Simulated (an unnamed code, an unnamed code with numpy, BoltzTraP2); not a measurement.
## TlBr: |S| of electrons against n = N_ionised, fitted and tested on a withheld row

System: TlBr, 2 Tl and 2 Br in the cell, space group Cmcm. Cell as run: a = 6.313, b = 6.313, c = 4.729 Å, angles 90.0, 90.0, 140.4°, 4 atoms. From the study “TlBr: polar coupling, polarons and model mobilities”.

Method: DFT LDA, scalar-relativistic, plane waves, PAW (unnamed code). Settings shared by all rows: cutoff 420 eV. The relaxation-time mobilities include in-scattering, computed again from the inputs after a first pass without it. The continuum model cannot tell whether a carrier traps itself on a few atoms, as holes do in many halides and oxides. Two models stand side by side: the polaron model dresses the carrier and counts polar modes alone, while the relaxation-time model keeps the bare mass and adds acoustic and impurity scattering, so their mobilities need not agree. Hellwarth's formula also reads low where kT is well under the phonon energy, by about 3kT/2ħω. These are closed-form models on parabolic, isotropic bands, good for trends.

Parabolic valleys; elastic rates added, polar scattering with in-scattering (Rode's ladder).

The table, with one value held back:

| n = N_ionised (cm⁻³) | \|S\| of electrons (μV/K) |
| --- | --- |
| 1.000e15 | 977 |
| 1.000e16 | 779 |
| 1.000e17 | ? |
| 1.000e18 | 387 |
| 1.000e19 | 201 |
| 1.000e20 | 63 |

Q: What |S| of electrons should the row at n = N_ionised = 1.000e17 cm⁻³ hold? Fit a suitable law to the other rows.

**Law.** For a non-degenerate semiconductor the Seebeck coefficient moves by (k/e) ln 10 = 198 μV/K for each decade of carriers, a straight line in log10 n. Only rows with |S| over 200 μV/K (a picked bound, near the onset of degeneracy) and past any maximum of |S| are used. In symbols, S = c0 + c1 log10 n, with |S| of electrons in μV/K.

**Fit.** Least squares on 4 rows: the means are 17 for log10 n and 586 for the value; the sums about the means are Sxx = 10 and Sxy = -1944. So c1 = Sxy/Sxx = -194.4 and c0 = 586 − c1 × 17 = 3890.8.

| n = N_ionised (cm⁻³) | log10 n | computed | fit | computed − fit |
| --- | --- | --- | --- | --- |
| 1.000e15 | 15 | 977 | 974.8 | 2.2 |
| 1.000e16 | 16 | 779 | 780.4 | -1.4 |
| 1.000e18 | 18 | 387 | 391.6 | -4.6 |
| 1.000e19 | 19 | 201 | 197.2 | 3.8 |

The slope is -194 μV/K a decade, 98 % of the non-degenerate 198.

**Prediction.** At n = N_ionised = 1.000e17 cm⁻³, log10 n = 17, so the law predicts 586.0 μV/K. The computed value is 581 μV/K, 5.0 below the prediction (0.9 % of it). The row lies between fitted rows, so this is an interpolation. The miss is 1.5 times the rms residual of the fit, 3.3.

Wall times in the study that this comes from, which may hold more runs than are used here (LDA, TlBr, 4 atoms), all on 2 threads of Intel Xeon 6975P-C (Granite Rapids), shared host:

| program | run | k-mesh | cutoff | dense mesh | runs | wall time |
| --- | --- | --- | --- | --- | --- | --- |
| unnamed code | SCF | 4×4×4 | 420 eV | – | 1 | 1.2 s |
| unnamed code | cell relaxation | 8×8×6 | 420 eV | – | 3 | 7 to 19 s each |
| unnamed code | SCF, dense-mesh levels and bands, from a saved state | 8×8×6 | 420 eV | 14×14×12 | 1 | 17 s |
| unnamed code | SCF and states at listed k-points, from a saved state | 8×8×6 | 420 eV | – | 3 | 5.8 to 9.6 s each |
| BoltzTraP2 | BoltzTraP2 interpolation and integration | – | – | 14×14×12 | 1 | 5.3 s |
| unnamed code | relaxation of atoms and states at listed k-points | 6×6×6 | 420 eV | – | 8 | 6.8 to 8.1 s each |
| unnamed code | relaxation of atoms | 6×6×6 | 420 eV | – | 1 | 7.4 s |
| unnamed code | DFPT phonons | 8×8×6 | 420 eV | – | 1 | 3.9 min |

[Hosts, paths, dates, database ids (printed as entryN), source tags and the programs' standing remarks are cut or masked in the printed files.]
